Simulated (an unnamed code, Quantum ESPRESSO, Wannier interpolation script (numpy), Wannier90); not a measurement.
# Berry curvature and Hall response of MnGa, part 2 of 3

Wanted: a Wannier model of MnGa with spin–orbit coupling, checked against the run, and its Hall response.

Quantum ESPRESSO and Wannier90; PBE, plane waves, spinors with spin–orbit coupling; Wannier interpolation.

So far. Step 2 (SCF on spinors): The run ends ferromagnetic, in the typed pattern. Step 6 (A variant): Wannier90 stops at any keyword that it doesn't know. The line has to be spelt as in its list of keywords or removed.

**8. Check of the interpolation**

Level of this step: PBE plane-wave DFT on spinors with spin-orbit coupling, PseudoDojo norm-conserving fully relativistic potentials; Wannier interpolation (Wannier90).

Before any sum the model is held against the path.

The input, w.win:

```
(the same file with)
geninterp = true
```

Started as:

```sh
OMP_NUM_THREADS=1 postw90.x w > geninterp.out
```

What it wrote:

```text
[excerpt: banners, tables of k-points and intermediate centres left out]
                                    SYSTEM
                                    ------
                              Lattice Vectors (Ang)
                    a_1     2.747404   0.000000   0.000000
                    a_2    -1.373702   2.379322   0.000000
                    a_3     0.000000   0.000000   4.118838
                   Unit Cell Volume:      26.92468  (Ang^3)
                        Reciprocal-Space Vectors (Ang^-1)
                    b_1     2.286953   1.320373  -0.000000
                    b_2     0.000000   2.640746   0.000000
                    b_3     0.000000  -0.000000   1.525475
 *----------------------------------------------------------------------------*
 |   Site       Fractional Coordinate          Cartesian Coordinate (Ang)     |
 +----------------------------------------------------------------------------+
 | mn   1   0.00000   0.00000   0.00000   |    0.00000   0.00000   0.00000    |
 | ga   1   0.33333   0.66667   0.50000   |   -0.00000   1.58621   2.05942    |
 *----------------------------------------------------------------------------*
 *-------------------------------- POSTW90 -----------------------------------*
 |  Number of Wannier Functions               :                26             |
 |  Number of electrons per state             :                 1             |
 |  Scissor shift applied to conduction bands :             0.000             |
 |  Number of valence bands                   :       not defined             |
 |  Fermi energy (eV)                         :             0.000             |
 |  Output verbosity (1=low, 5=high)          :                 1             |
 |  Timing Level (1=low, 5=high)              :                 1             |
[... cut ...]
 *----------------------------------------------------------------------------*
 *----------------------------------------------------------------------------*
 *------------------------Generic Band Interpolation--------------------------*
 |  Compute Properties at given k-points      :                 T             |
 |  Calculate band gradients                  :                 F             |
 |  Write data into a single file             :                 T             |
 *----------------------------------------------------------------------------*
 *---------------------------------- K-MESH ----------------------------------*
 +----------------------------------------------------------------------------+
 |                    Distance to Nearest-Neighbour Shells                    |
 |                    ------------------------------------                    |
 |          Shell             Distance (Ang^-1)          Multiplicity         |
 |          -----             -----------------          ------------         |
 +----------------------------------------------------------------------------+
 | The b-vectors are chosen automatically                                     |
 | The following shells are used:                       1,  2                 |
 +----------------------------------------------------------------------------+
 |                        Shell   # Nearest-Neighbours                        |
 |                        -----   --------------------                        |
 |                          1               2                                 |
 |                          2               6                                 |
 +----------------------------------------------------------------------------+
 | Completeness relation is fully satisfied [Eq. (B1), PRB 56, 12847 (1997)]  |
 +----------------------------------------------------------------------------+
 |                  b_k Vectors (Ang^-1) and Weights (Ang^2)                  |
 |                  ----------------------------------------                  |
 |            No.         b_k(x)      b_k(y)      b_k(z)        w_b           |
 |            ---        --------------------------------     --------        |
 +----------------------------------------------------------------------------+
 |                           b_k Directions (Ang^-1)                          |
 |                           -----------------------                          |
 |            No.           x           y           z                         |
 |            ---        --------------------------------                     |
 +----------------------------------------------------------------------------+
 Reading restart information from file w.chk :
 written on   at 20:11:47 ... done
 *---------------------------------------------------------------------------*
 |                      Generic Band Interpolation routines                  |
 *---------------------------------------------------------------------------*
 |                                All done.                                  |
 *---------------------------------------------------------------------------*
 *===========================================================================*
 *===========================================================================*
 All done: postw90 exiting
```

Wannier model against the run's bands. The electronic bands at the labelled points (eV, zero at the Fermi level; # counts the bands kept):

| point | #7 | #8 | #9 | #10 | #11 | #12 | #13 | #14 |
| --- | --- | --- | --- | --- | --- | --- | --- | --- |
| Γ | -1.54 | -1.45 | -0.83 | -0.78 | 0.41 | 0.50 | 1.84 | 1.89 |
| halfway | -1.42 | -0.96 | -0.72 | -0.39 | 1.32 | 1.55 | 1.66 | 3.06 |
| M | -1.65 | -1.22 | -1.10 | 0.22 | 1.22 | 1.46 | 2.45 | 2.98 |
| halfway | -1.55 | -1.37 | -1.11 | 0.04 | 0.82 | 1.10 | 1.95 | 2.70 |
| K | -2.40 | -2.10 | -0.89 | 0.10 | 0.34 | 0.41 | 1.54 | 1.65 |
| halfway | -1.15 | -1.08 | -0.65 | -0.45 | 1.42 | 1.55 | 2.23 | 3.63 |
| Γ | -1.54 | -1.45 | -0.83 | -0.78 | 0.41 | 0.50 | 1.84 | 1.89 |
| halfway | -1.43 | -0.93 | -0.83 | -0.81 | 0.44 | 0.53 | 1.80 | 1.85 |
| A | -1.41 | -0.89 | -0.83 | -0.65 | 0.48 | 0.56 | 1.76 | 1.80 |
| halfway | -1.46 | -1.12 | -0.69 | -0.39 | 0.15 | 0.64 | 1.39 | 1.41 |
| L | -1.37 | -1.25 | -0.30 | -0.29 | 0.22 | 0.66 | 1.04 | 1.16 |

The same for DFT:

| point | #7 | #8 | #9 | #10 | #11 | #12 | #13 | #14 |
| --- | --- | --- | --- | --- | --- | --- | --- | --- |
| Γ | -1.54 | -1.45 | -0.83 | -0.78 | 0.41 | 0.50 | 1.84 | 1.89 |
| M | -1.65 | -1.22 | -1.10 | 0.22 | 1.22 | 1.46 | 2.45 | 2.98 |
| K | -2.40 | -2.10 | -0.89 | 0.10 | 0.34 | 0.41 | 1.54 | 1.65 |
| Γ | -1.54 | -1.45 | -0.83 | -0.78 | 0.41 | 0.50 | 1.84 | 1.89 |
| A | -1.41 | -0.89 | -0.83 | -0.65 | 0.48 | 0.56 | 1.76 | 1.80 |
| L | -1.37 | -1.25 | -0.30 | -0.29 | 0.22 | 0.66 | 1.04 | 1.16 |

Read from the output:

```yaml
miss_along_the_path_near_the_fermi_energy_r_m_s: 0.012 eV
miss_along_the_path_near_the_fermi_energy_largest: 0.1028 eV
```

**9. Hall conductivity by postw90**

postw90 sums the same curvature point by point at zero temperature, here on a coarse mesh as a check of size and sign.

The input, w.win:

```
(the same file with)
berry = true
berry_task = ahc
berry_kmesh = 18 18 12
berry_curv_adpt_kmesh = 3
berry_curv_adpt_kmesh_thresh = 200
fermi_energy_min = 14.9115
fermi_energy_max = 16.9115
fermi_energy_step = 0.1
```

Started as:

```sh
OMP_NUM_THREADS=1 mpirun -n 2 postw90.x w > ahc.out
```

What it wrote:

```text
[excerpt: banners, tables of k-points and intermediate centres left out]
                                    SYSTEM
                                    ------
                              Lattice Vectors (Ang)
                    a_1     2.747404   0.000000   0.000000
                    a_2    -1.373702   2.379322   0.000000
                    a_3     0.000000   0.000000   4.118838
                   Unit Cell Volume:      26.92468  (Ang^3)
                        Reciprocal-Space Vectors (Ang^-1)
                    b_1     2.286953   1.320373  -0.000000
                    b_2     0.000000   2.640746   0.000000
                    b_3     0.000000  -0.000000   1.525475
 *----------------------------------------------------------------------------*
 |   Site       Fractional Coordinate          Cartesian Coordinate (Ang)     |
 +----------------------------------------------------------------------------+
 | mn   1   0.00000   0.00000   0.00000   |    0.00000   0.00000   0.00000    |
 | ga   1   0.33333   0.66667   0.50000   |   -0.00000   1.58621   2.05942    |
 *----------------------------------------------------------------------------*
 *-------------------------------- POSTW90 -----------------------------------*
 |  Number of Wannier Functions               :                26             |
 |  Number of electrons per state             :                 1             |
 |  Scissor shift applied to conduction bands :             0.000             |
 |  Number of valence bands                   :       not defined             |
 |  Fermi energy     :      21 steps from   14.912 to   16.912 eV             |
 |  Output verbosity (1=low, 5=high)          :                 1             |
 |  Timing Level (1=low, 5=high)              :                 1             |
[... cut ...]
 ==========    -0.0042    -0.1074  -446.4714
 Fermi energy (ev):   15.9115
  Points triggering refinement:    2( 0.05%)
 AHC (S/cm)       x          y          z
 ==========     0.0657    -0.0316  -211.9044
 Fermi energy (ev):   16.0115
  Points triggering refinement:    0( 0.00%)
 AHC (S/cm)       x          y          z
 ==========    -0.0423     0.0230  -319.8766
 Fermi energy (ev):   16.1115
  Points triggering refinement:   26( 0.67%)
 AHC (S/cm)       x          y          z
 ==========    -0.0370     0.4116  -357.3801
 Fermi energy (ev):   16.2115
  Points triggering refinement:    1( 0.03%)
 AHC (S/cm)       x          y          z
 ==========     0.0101     0.0168  -303.3877
 Fermi energy (ev):   16.3115
  Points triggering refinement:   12( 0.31%)
 AHC (S/cm)       x          y          z
 ==========    -0.0324     0.1505  -836.9483
 Fermi energy (ev):   16.4115
  Points triggering refinement:    8( 0.21%)
 AHC (S/cm)       x          y          z
 ==========    -0.0169    -0.0056 -1029.4059
 Fermi energy (ev):   16.5115
  Points triggering refinement:    0( 0.00%)
 AHC (S/cm)       x          y          z
 ==========     0.0118     0.6564  -542.5243
 Fermi energy (ev):   16.6115
  Points triggering refinement:    2( 0.05%)
 AHC (S/cm)       x          y          z
 ==========     0.0073    -0.0309  -323.0137
 Fermi energy (ev):   16.7115
  Points triggering refinement:    0( 0.00%)
 AHC (S/cm)       x          y          z
 ==========     0.0027     0.1811  -244.1085
 Fermi energy (ev):   16.8115
  Points triggering refinement:   14( 0.36%)
 AHC (S/cm)       x          y          z
 ==========     0.1168     0.2372  -227.7087
 Fermi energy (ev):   16.9115
  Points triggering refinement:    4( 0.10%)
 AHC (S/cm)       x          y          z
 ==========    -0.0792     0.1154  -125.7476
 *===========================================================================*
 *===========================================================================*
 All done: postw90 exiting
```

Hardware: 2 MPI ranks.

T = 0 K, mesh [18, 18, 12]. Table of anomalous Hall conductivity, xy by shift of the Fermi energy, zero at the Fermi energy typed for the model:

| shift of the Fermi energy (eV) | anomalous Hall conductivity, xy (S/cm) |
| --- | --- |
| -1.000 | -114 |
| -0.900 | -261 |
| -0.800 | -407 |
| -0.700 | -30.3 |
| -0.600 | -24.7 |
| -0.500 | -10.8 |
| -0.400 | -26.4 |
| -0.300 | -438 |
| -0.200 | -90.2 |
| -0.100 | -446 |
| 0.000 | -212 |
| 0.100 | -320 |
| 0.200 | -357 |
| 0.300 | -303 |
| 0.400 | -837 |
| 0.500 | -1029 |
| 0.600 | -542 |
| 0.700 | -323 |
| 0.800 | -244 |
| 0.900 | -228 |
| 1.000 | -126 |

The scan is centred on the Fermi energy typed for the model. At zero temperature and on this coarse mesh it is a rough check: at zero shift it gives (0, 0, -212) S/cm, and the dense sum at 100 K, made further on, gives (0, 0, -284) at a Fermi energy moved by +20 meV.

(Continued in part 3 of 3.)

[Logs and program files are shortened in this print: banners, set-up blocks, solver, clock and traceback lines can be left out without a mark of their own.]

[Logs are printed without paths, hosts, clocks, repeated set-up lines and the standing remarks that a program may print on its own settings, such as how far it seeks lower states.]

[Hosts, paths, dates, database ids (printed as entryN), source tags and the programs' standing remarks are cut or masked in the printed files.]

[Where a cell is said to come from a database of computed structures, the database is the Materials Project.]

[Lattice constants of own cells that a recipe calls measured were typed without a cited source.]

[This study's Quantum ESPRESSO runs used version 7.5.]
